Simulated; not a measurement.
Computed results, one entry a study.

## V (Im-3m, 1 atom in the cell): phonons and vibrational spectra

It takes space group Im-3m (No. 229, cubic). Conventional cell: a = 2.997 Å, b = 2.997 Å, c = 2.997 Å, α = 90.00°, β = 90.00°, γ = 90.00°. V has 8 V at 2.60 Å nearest.

```
method                                                  : DFT PBE, scalar-relativistic, plane waves, PAW
program                                                 : unnamed code
settings of one run                                     : cutoff 420 eV, 20×20×20 k-mesh, 4×4×4 q-mesh, Methfessel-Paxton occupations, smearing width 0.2 eV
cost                                                    : 2 runs, 1.9 min in all on 4 threads of Arm Neoverse V2, shared host (the runs of this entry)
notes                                                   : This run has no spin polarisation, although V can carry a moment. The program’s warnings: eigensolver not converged and vibrations at or below zero. With no gap, or one that is small against the smearing, the frequencies hang on the k mesh and the smearing, most of all near Kohn anomalies. The phonon runs are without spin polarisation, although the cell has an odd electron count. A phonon run warned that its eigensolver left some bands unconverged in a pass. These are harmonic frequencies at zero temperature: anharmonic shifts, linewidths and thermal expansion are left out.
space group (within 0.01 Å)                             : Im-3m
volume per atom                                         : 13.5 Å³
electronic character                                    : no gap on this mesh
lowest mode on the q mesh (acoustic modes at Γ apart)   : 106 cm⁻¹
highest frequency on the path or at a solved wavevector : 259 cm⁻¹
imaginary modes on the 4×4×4 q mesh                     : none
```

No mode is imaginary at the 8 irreducible wavevectors solved, but between them the interpolated path dips to 22.1i cm⁻¹, so stability is not settled. The interpolated path dips to 22i cm⁻¹ between the solved wavevectors, which may come from the interpolation; a denser q mesh would tell.

[Logs are printed without paths, hosts, clocks, repeated set-up lines and the standing remarks that a program may print on its own settings, such as how far it seeks lower states.]

[Hosts, paths, dates, database ids (printed as entryN), source tags and the programs' standing remarks are cut or masked in the printed files.]
